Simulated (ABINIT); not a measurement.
# Beyond one shot: SnSe2 (P-3m1)

Wanted: G0W0 and self-consistent gaps of SnSe2 (P-3m1), with the cost of the cycles.

Method: PBE and many-body steps on it, plane waves, in ABINIT 10.8.3.

**The experiments to reproduce.**

- Gap 1.21 ± 0.04 eV: quasiparticle gap from STS band edges on large flat area; scanning tunneling spectroscopy, log dI/dV edge fit; 77.6 K; bulk crystal (n-type SnSe2 region of partially converted crystal) (“Lateral heterostructures formed by thermally converting n-type SnSe2 to p-type SnSe”, 2018, arxiv:1804.01202).

- Gap 1 eV: indirect gap from optical absorption (approximate); optical absorption; bulk crystal (quoted in “Lateral heterostructures formed by thermally converting n-type SnSe2 to p-type SnSe”, 2018, arxiv:1804.01202).

- Gap 1.207 eV: direct band-edge excitonic transition; piezoreflectance; 300 K; bulk crystal (CVT-grown single crystal) (“Temperature Dependent Excitonic Transition Energy and Enhanced Electron-Phonon Coupling in Layered Ternary SnS2-xSex Semiconductors with Fully Tunable Stoichiometry”, 2021, pmc:8069899).

### Step 1. Starting point

Symmetry: P-3m1, No. 164, trigonal system. The conventional cell has a = 3.811 Å, b = 3.811 Å, c = 6.136 Å, α = 90.00°, β = 90.00°, γ = 120.00°. Sn has 6 Se at 2.68 Å nearest. Nearest to Se lie 3 Sn at 2.68 Å. Farther neighbours and most contacts between anions are not listed.

The cell and positions come from the Crystallography Open Database and are kept as given unless a step says otherwise.

### Step 2. Empty states on the mesh, 3×3×2 mesh, 233 bands

This step: ABINIT 10.8.3; DFT, PBE, plane waves, norm-conserving pseudopotentials.

The sums over transitions need many empty states on a uniform mesh; this step solves for them.

File run.abi:

```
acell 3*1.0 Angstrom
rprim 
  3.810999999987 0.000000000003 0.000000000000
  -1.905499999996 3.300422813810 0.000000000000
  0.000000000000 0.000000000000 6.136000000000
ntypat 2
znucl 50 34
natom 3
typat 1 2 2
xred 
  0.000000000000 0.000000000000 0.000000000000
  0.333333333333 0.666666666667 0.249000000000
  0.666666666667 0.333333333333 0.751000000000
pp_dirpath "pseudos"
pseudos "Sn.upf, Se.upf"
ecut 39
ngkpt 3 3 2
nshiftk 1
shiftk 0 0 0
kptopt 1
chksymbreak 0
irdden 1
istwfk *1
nband 233
prtvol 0
optdriver 6
gwr_task "HDIAGO"
paral_kgb 0
occopt 1
indata_prefix "in"
outdata_prefix "out"
tmpdata_prefix "tmp"
```

Run with:

```bash
$ OMP_NUM_THREADS=1 mpirun -n 8 abinit run.abi > log
```

What it wrote:

```text
.Version 10.8.3 of ABINIT. v10.8.2 released Aug 2026.

 Symmetries : space group P-3 m 1 (#164); Bravais hP (primitive hexag.)
[... echo of the input left out ...]
== DATASET  1 ==================================================================
-   mpi_nproc: 8, omp_nthreads: 1 (-1 if OMP is not activated)

--- !DatasetInfo
iteration_state: {dtset: 1, }
dimensions: {natom: 3, nkpt: 6, mband: 233, nsppol: 1, nspinor: 1, nspden: 1, mpw: 6092, }
cutoff_energies: {ecut:  39.0, pawecutdg:  -1.0, }
[...]
Direct band gap semiconductor
 Fundamental gap:     1.063 (eV)
   VBM:     3.798 (eV) at k: [ 0.0000E+00,  0.0000E+00,  0.0000E+00]
   CBM:     4.861 (eV) at k: [ 0.0000E+00,  0.0000E+00,  0.0000E+00]
 Direct gap:         1.063 (eV) at k: [ 0.0000E+00,  0.0000E+00,  0.0000E+00]

== END DATASET(S) ==============================================================
================================================================================

 -outvars: echo values of variables after computation  --------
           etotal      0.0000000000E+00
            nband         233
             nkpt           6
          spgroup         164
 [... the other variables as echoed above ...]

 Calculation completed.
```

It took 2 min on 8 MPI ranks of Arm Neoverse V2, shared host; peak memory 14 GiB.

Numbers from this step:

- gap: 1.063 eV
- k of the valence top: 0, 0, 0
- k of the conduction bottom: 0, 0, 0
- least direct gap: 1.063 eV
- k points computed: 6
- lowest point of the top converged band, above the valence top: 100.0288 eV

On this mesh the gap is 1.063 eV.

The density comes from a self-consistent run that is not shown.

### Step 3. Screening, 3×3×2 mesh, 225 bands, screening to 163.3 eV

The RPA dielectric matrix is built and inverted for each q.

This step: RPA screening on PBE, plane waves, norm-conserving pseudopotentials.

Changes to run.abi since step 2:

```diff
@@ -21,10 +21,11 @@
 chksymbreak 0
-irdden 1
 istwfk *1
-nband 233
-prtvol 0
-optdriver 6
-gwr_task "HDIAGO"
-paral_kgb 0
 occopt 1
+irdwfk 1
+optdriver 3
+nband 225
+ecuteps 6
+inclvkb 2
+awtr 1
+symchi 1
 indata_prefix "in"
```

What it wrote:

```text
.Version 10.8.3 of ABINIT. v10.8.2 released Aug 2026.

 Symmetries : space group P-3 m 1 (#164); Bravais hP (primitive hexag.)
[... echo of the input left out ...]
== DATASET  1 ==================================================================
-   mpi_nproc: 8, omp_nthreads: 1 (-1 if OMP is not activated)

--- !DatasetInfo
iteration_state: {dtset: 1, }
dimensions: {natom: 3, nkpt: 6, mband: 225, nsppol: 1, nspinor: 1, nspden: 1, mpw: 6092, }
cutoff_energies: {ecut:  39.0, pawecutdg:  -1.0, }
electrons: {nelect:   4.60000000E+01, charge:   0.00000000E+00, occopt:   1.00000000E+00, tsmear:   1.00000000E-02, }

 SCREENING: Calculation of the susceptibility and dielectric matrices

 Based on a program developped by R.W. Godby, V. Olevano, G. Onida, and L. Reining.
 Incorporated in ABINIT by V. Olevano, G.-M. Rignanese, and M. Torrent.
.Using double precision arithmetic ; gwpc =  8

[... cell and pseudopotentials left out ...]
--------------------------------------------------------------------------------

 ==== K-mesh for the wavefunctions ====
 Number of points in the irreducible wedge :     6
[... list of points left out ...]
 Together with 12 symmetry operations and time-reversal symmetry
 yields    18 points in the full Brillouin Zone.

 ==== Q-mesh for the screening function ====
 Number of points in the irreducible wedge :     6
[... list of points left out ...]
 Together with 12 symmetry operations and time-reversal symmetry
 yields    18 points in the full Brillouin Zone.

 setmesh: FFT mesh size selected  =    25x   25x   45
          total number of points  =        28125

 vcoul_init : cutoff-mode = AUXILIARY_FUNCTION
 q-points for optical limit:   1
     1)      0.000010    0.000020    0.000030

- screening: taking advantage of time-reversal symmetry
- Maximum band index for partially occupied states nbvw = 23
- Remaining bands to be divided among processors   nbcw = 202
- Number of bands treated by each node ~25

 Number of electrons calculated from density =   46.0000; Expected =   46.0000
 average of density, n =  0.088322
 r_s =    1.3930
 omega_plasma =   28.6675 [eV]

 calculating chi0 at frequencies [eV] :
  1    0.000000E+00    0.000000E+00
  2    0.000000E+00    2.866746E+01

--------------------------------------------------------------------------------
  q-point number  1        q = ( 0.000000, 0.000000, 0.000000) [r.l.u.]
--------------------------------------------------------------------------------
[... chi0 elements left out ...]
 For q-point:  0.000010 0.000020 0.000030
  dielectric constant =  20.2214
  dielectric constant without local fields =  23.0310

  Average fulfillment of the sum rule on Im[epsilon] for q-point    1 :     84.02  [%]
[... wings left out ...]
  q-point number  2        q = ( 0.333333, 0.000000, 0.000000) [r.l.u.]
--------------------------------------------------------------------------------
[... chi0 elements left out ...]
  Average fulfillment of the sum rule on Im[epsilon] for q-point    2 :     90.94  [%]

 [... 4 further q-points ...]
```

Wall time 32 s (8 MPI ranks); peak memory 2 GiB.

Numbers from this step:

| Item | Value |
| --- | --- |
| ε∞ with local fields, on this mesh, along the program's q direction | 20.22 |
| the same without local fields | 23.03 |
| plasma frequency | 28.67 eV |
| plane waves in the screening matrix | 373 |

Local fields lower ε∞ by 12 %. On a Γ-centred mesh this coarse the value itself is usually too large, while a short band sum pulls it down.

### Step 4. G0W0

The self-energy is evaluated for the states that the input lists, and the levels follow from it, in one-shot runs by the linearised quasiparticle equation.

This step: G0W0 on PBE, plane waves, norm-conserving pseudopotentials.

Changes to run.abi since step 3:

```diff
@@ -24,8 +24,15 @@
 irdwfk 1
-optdriver 3
+optdriver 4
 nband 225
+gwcalctyp 0
+ecutsigx 39
+symsigma 1
+nkptgw 1
+kptgw 
+  0.0000000000 0.0000000000 0.0000000000
+bdgw 
+  21 25
 ecuteps 6
-inclvkb 2
-awtr 1
-symchi 1
+irdscr 1
+ppmodel 1
 indata_prefix "in"
```

What it wrote:

```text
.Version 10.8.3 of ABINIT. v10.8.2 released Aug 2026.

 Symmetries : space group P-3 m 1 (#164); Bravais hP (primitive hexag.)
[... echo of the input left out ...]
== DATASET  1 ==================================================================
-   mpi_nproc: 8, omp_nthreads: 1 (-1 if OMP is not activated)

--- !DatasetInfo
iteration_state: {dtset: 1, }
dimensions: {natom: 3, nkpt: 6, mband: 225, nsppol: 1, nspinor: 1, nspden: 1, mpw: 6092, }
cutoff_energies: {ecut:  39.0, pawecutdg:  -1.0, }
electrons: {nelect:   4.60000000E+01, charge:   0.00000000E+00, occopt:   1.00000000E+00, tsmear:   1.00000000E-02, }

 SIGMA: Calculation of the GW corrections

 Based on a program developped by R.W. Godby, V. Olevano, G. Onida, and L. Reining.
 Incorporated in ABINIT by V. Olevano, G.-M. Rignanese, and M. Torrent.
.Using double precision arithmetic ; gwpc =  8

[... cell and pseudopotentials left out ...]
--------------------------------------------------------------------------------

 ==== K-mesh for the wavefunctions ====
 Number of points in the irreducible wedge :     6
[... list of points left out ...]
 Together with 12 symmetry operations and time-reversal symmetry
 yields    18 points in the full Brillouin Zone.

 ==== Q-mesh for screening function ====
 Number of points in the irreducible wedge :     6
[... list of points left out ...]
 Together with 12 symmetry operations and time-reversal symmetry
 yields    18 points in the full Brillouin Zone.

 vcoul_init : cutoff-mode = AUXILIARY_FUNCTION
 q-points for optical limit:   1
     1)      0.000010    0.000020    0.000030
 setmesh: FFT mesh size selected  =    36x   36x   72
          total number of points  =        93312

 Number of electrons calculated from density =   46.0000; Expected =   46.0000
 average of density, n =  0.088322
 r_s =    1.3930
 omega_plasma =   28.6675 [eV]

 === KS Band Gaps ===
  >>>> For spin  1
   Minimum direct gap =   1.0626 [eV], located at k-point      :   0.0000  0.0000  0.0000
   Fundamental gap    =   1.0626 [eV], Top of valence bands at :   0.0000  0.0000  0.0000
                                       Bottom of conduction at :   0.0000  0.0000  0.0000
 SIGMA fundamental parameters:
 PLASMON POLE MODEL  1
 number of plane-waves for SigmaX                 5979
 number of plane-waves for SigmaC and W            373
 number of plane-waves for wavefunctions          5979
 number of bands                                   225
 number of independent spin polarizations            1
 number of spinorial components                      1
 number of k-points in IBZ                           6
 number of q-points in IBZ                           6
 number of symmetry operations                      12
 number of k-points in BZ                           18
 number of q-points in BZ                           18
 number of frequencies for dSigma/dE                 9
 frequency step for dSigma/dE [eV]                0.25
 number of omega for Sigma on real axis              0
 max omega for Sigma on real axis  [eV]           0.00
 zcut for avoiding poles [eV]                     0.10

 EPSILON^-1 parameters (SCR file):
 dimension of the eps^-1 matrix on file            373
 dimension of the eps^-1 matrix used               373
 number of plane-waves for wavefunctions          5979
 number of bands                                   225
 number of q-points in IBZ                           6
 number of frequencies                               2
 number of real frequencies                          1
 number of imag frequencies                          1

 matrix elements of self-energy operator (all in [eV])

 Perturbative Calculation

--- !SelfEnergy_ee
iteration_state: {dtset: 1, }
kpoint     : [   0.000,    0.000,    0.000, ]
spin       : 1
KS_gap     :    1.063
QP_gap     :    1.883
Delta_QP_KS:    0.820
data: !SigmaeeData |
     Band     E0 <VxcDFT>   SigX SigC(E0)      Z dSigC/dE  Sig(E)    E-E0       E
       21   3.393 -13.952 -17.164   2.030   0.784  -0.275 -14.879  -0.927   2.466
       22   3.393 -13.952 -17.164   2.030   0.784  -0.275 -14.879  -0.927   2.466
       23   3.798 -14.046 -17.403   1.951   0.787  -0.270 -15.153  -1.106   2.692
       24   4.861 -13.167 -10.116  -3.407   0.803  -0.245 -13.453  -0.286   4.575
       25   6.747 -11.004  -7.092  -4.104   0.808  -0.237 -11.159  -0.156   6.591

== END DATASET(S) ==============================================================
================================================================================

 -outvars: echo values of variables after computation  --------
           etotal      0.0000000000E+00
            nband         225
             nkpt           6
          spgroup         164
 [... the other variables as echoed above ...]

 Calculation completed.
```

Wall time 7.4 s (8 MPI ranks); peak memory 1.6 GiB.

This step gave:

```
G0W0 gap on the points computed              : 1.883 eV
starting gap on the mesh                     : 1.063 eV
k of the valence top                         : 0, 0, 0
k of the conduction bottom                   : 0, 0, 0
Z at the valence top                         : 0.787
Z at the conduction bottom                   : 0.803
least direct G0W0 gap on the computed points : 1.883 eV
```

The gap on the mesh goes from 1.06 eV to 1.88 eV, a correction of +0.82 eV.

### Step 5. evGW0, cycle 1

This step: evGW0 on PBE, plane waves, norm-conserving pseudopotentials.

Changes to run.abi since step 4:

```diff
@@ -26,10 +26,20 @@
 nband 225
-gwcalctyp 0
+gwcalctyp 10
 ecutsigx 39
 symsigma 1
-nkptgw 1
+nkptgw 6
 kptgw 
   0.0000000000 0.0000000000 0.0000000000
+  0.3333333333 0.0000000000 0.0000000000
+  0.3333333333 0.3333333333 0.0000000000
+  0.0000000000 0.0000000000 0.5000000000
+  0.3333333333 0.0000000000 0.5000000000
+  0.3333333333 0.3333333333 0.5000000000
 bdgw 
-  21 25
+  18 27
+  18 27
+  18 27
+  18 27
+  18 27
+  18 27
 ecuteps 6
```

What it wrote:

```text
.Version 10.8.3 of ABINIT. v10.8.2 released Aug 2026.

 Symmetries : space group P-3 m 1 (#164); Bravais hP (primitive hexag.)
[... echo of the input left out ...]
== DATASET  1 ==================================================================
-   mpi_nproc: 8, omp_nthreads: 1 (-1 if OMP is not activated)

--- !DatasetInfo
iteration_state: {dtset: 1, }
dimensions: {natom: 3, nkpt: 6, mband: 225, nsppol: 1, nspinor: 1, nspden: 1, mpw: 6092, }
cutoff_energies: {ecut:  39.0, pawecutdg:  -1.0, }
electrons: {nelect:   4.60000000E+01, charge:   0.00000000E+00, occopt:   1.00000000E+00, tsmear:   1.00000000E-02, }

 SIGMA: Calculation of the GW corrections

 Based on a program developped by R.W. Godby, V. Olevano, G. Onida, and L. Reining.
 Incorporated in ABINIT by V. Olevano, G.-M. Rignanese, and M. Torrent.
.Using double precision arithmetic ; gwpc =  8

[... cell and pseudopotentials left out ...]
--------------------------------------------------------------------------------

 ==== K-mesh for the wavefunctions ====
 Number of points in the irreducible wedge :     6
[... list of points left out ...]
 Together with 12 symmetry operations and time-reversal symmetry
 yields    18 points in the full Brillouin Zone.

 ==== Q-mesh for screening function ====
 Number of points in the irreducible wedge :     6
[... list of points left out ...]
 Together with 12 symmetry operations and time-reversal symmetry
 yields    18 points in the full Brillouin Zone.

 vcoul_init : cutoff-mode = AUXILIARY_FUNCTION
 q-points for optical limit:   1
     1)      0.000010    0.000020    0.000030
 setmesh: FFT mesh size selected  =    36x   36x   72
          total number of points  =        93312

 Number of electrons calculated from density =   46.0000; Expected =   46.0000
[...]
KS_gap     :    1.811
QP_gap     :    2.475
Delta_QP_KS:    0.665
data: !SigmaeeData |
     Band     E_DFT   <VxcDFT>   E(N-1)  <Hhartree>   SigX  SigC[E(N-1)]    Z     dSigC/dE  Sig[E(N)]  DeltaE  E(N)_pert E(N)_diago
[...]
--- !SelfEnergy_ee
iteration_state: {dtset: 1, }
kpoint     : [   0.333,    0.333,    0.500, ]
spin       : 1
KS_gap     :    2.905
QP_gap     :    3.552
Delta_QP_KS:    0.647
data: !SigmaeeData |
     Band     E_DFT   <VxcDFT>   E(N-1)  <Hhartree>   SigX  SigC[E(N-1)]    Z     dSigC/dE  Sig[E(N)]  DeltaE  E(N)_pert E(N)_diago
[...]
26     8.534   -10.835     8.534    19.369    -6.980    -4.091     0.810    -0.234   -11.026    -0.191     8.343     8.298
       27    10.033   -10.963    10.033    20.996    -6.708    -4.511     0.803    -0.245   -11.169    -0.205     9.828     9.777

 New Fermi energy :        1.267451E-01 Ha ,    3.448909E+00 eV

 === QP Band Gaps ===
  >>>> For spin  1
   Minimum direct gap =   2.1122 [eV], located at k-point      :   0.0000  0.0000  0.0000
   Fundamental gap    =   2.1122 [eV], Top of valence bands at :   0.0000  0.0000  0.0000
                                       Bottom of conduction at :   0.0000  0.0000  0.0000

 writing QP data on file : out_QPS

 Convergence of QP corrections
 >>>>> For spin  1 <<<<<
.  kptgw no:  1; Maximum DeltaE = ( -13.024   0.000) for band index:  6
.  kptgw no:  2; Maximum DeltaE = ( -11.026   0.000) for band index:  4
.  kptgw no:  3; Maximum DeltaE = (  -0.286  -0.000) for band index:  4
.  kptgw no:  4; Maximum DeltaE = (  -0.979  -0.000) for band index:  2
.  kptgw no:  5; Maximum DeltaE = (  -0.992   0.000) for band index:  3
.  kptgw no:  6; Maximum DeltaE = (  -0.225  -0.000) for band index:  4

== END DATASET(S) ==============================================================
================================================================================

 -outvars: echo values of variables after computation  --------
           etotal      0.0000000000E+00
            nband         225
             nkpt           6
          spgroup         164
 [... the other variables as echoed above ...]

 Calculation completed.
```

Wall time 85 s (8 MPI ranks); peak memory 2.5 GiB.

This step gave:

* quasiparticle gap on the mesh: 2.112 eV
* gap of the density functional on the mesh: 1.063 eV
* k of the valence top: 0, 0, 0
* k of the conduction bottom: 0, 0, 0
* Z at the valence top: 0.787
* Z at the conduction bottom: 0.803
* least direct quasiparticle gap on the computed points: 2.112 eV

Against G0W0 in ABINIT (3×3×2 mesh, 225 bands, screening to 163.3 eV, Godby-Needs plasmon pole), the gap moves by +0.229 eV. This first cycle still uses the starting levels; it takes the full correction, at all points of the mesh, and its linearised value is 1.883 eV.

### Step 6. evGW0, cycle 2

The corrected levels of the last cycle go back in.

Changes to run.abi since step 5:

```diff
@@ -47,2 +47,3 @@
 ppmodel 1
+irdqps 1
 indata_prefix "in"
```

What it wrote:

```text
.Version 10.8.3 of ABINIT. v10.8.2 released Aug 2026.

 Symmetries : space group P-3 m 1 (#164); Bravais hP (primitive hexag.)
[... echo of the input left out ...]
== DATASET  1 ==================================================================
-   mpi_nproc: 8, omp_nthreads: 1 (-1 if OMP is not activated)

--- !DatasetInfo
iteration_state: {dtset: 1, }
dimensions: {natom: 3, nkpt: 6, mband: 225, nsppol: 1, nspinor: 1, nspden: 1, mpw: 6092, }
cutoff_energies: {ecut:  39.0, pawecutdg:  -1.0, }
[...]
.  kptgw no:  4; Maximum DeltaE = (   0.073   0.000) for band index:  3
.  kptgw no:  5; Maximum DeltaE = (   0.072   0.000) for band index:  2
.  kptgw no:  6; Maximum DeltaE = (  -0.020  -0.000) for band index:  4

== END DATASET(S) ==============================================================
================================================================================

 -outvars: echo values of variables after computation  --------
           etotal      0.0000000000E+00
            nband         225
             nkpt           6
          spgroup         164
 [... the other variables as echoed above ...]

 Calculation completed.
```

It took 86 s on 8 MPI ranks; peak memory 2.5 GiB.

Numbers from this step:

```
quasiparticle gap on the mesh                         : 1.974 eV
gap of the density functional on the mesh             : 1.063 eV
k of the valence top                                  : 0, 0, 0
k of the conduction bottom                            : 0, 0, 0
least direct quasiparticle gap on the computed points : 1.974 eV
```

Against the cycle before, the gap moves by −0.138 eV.

[end of part 1 of 3]

[Paths, hosts, dates, memory and timing lines, banners, echoed tables and standing remarks are left out of the program output.]

[Logs are printed without paths, hosts, clocks, repeated set-up lines and the standing remarks that a program may print on its own settings, such as how far it seeks lower states.]

[Runs of the session that timed out or met a known fault of the program may be left out.]

[Hosts, paths, dates, database ids (printed as entryN), source tags and the programs' standing remarks are cut or masked in the printed files.]

[G0W0 gaps are taken among the corrected bands and points alone; a level outside them can change the order at an edge.]

[Where the unnamed code stands beside ABINIT at settings called matched, ABINIT's density can come from a denser mesh and the files from another edition; pairs whose starting gaps differed by over 0.03 eV were left out, so agreement reads better than it is.]
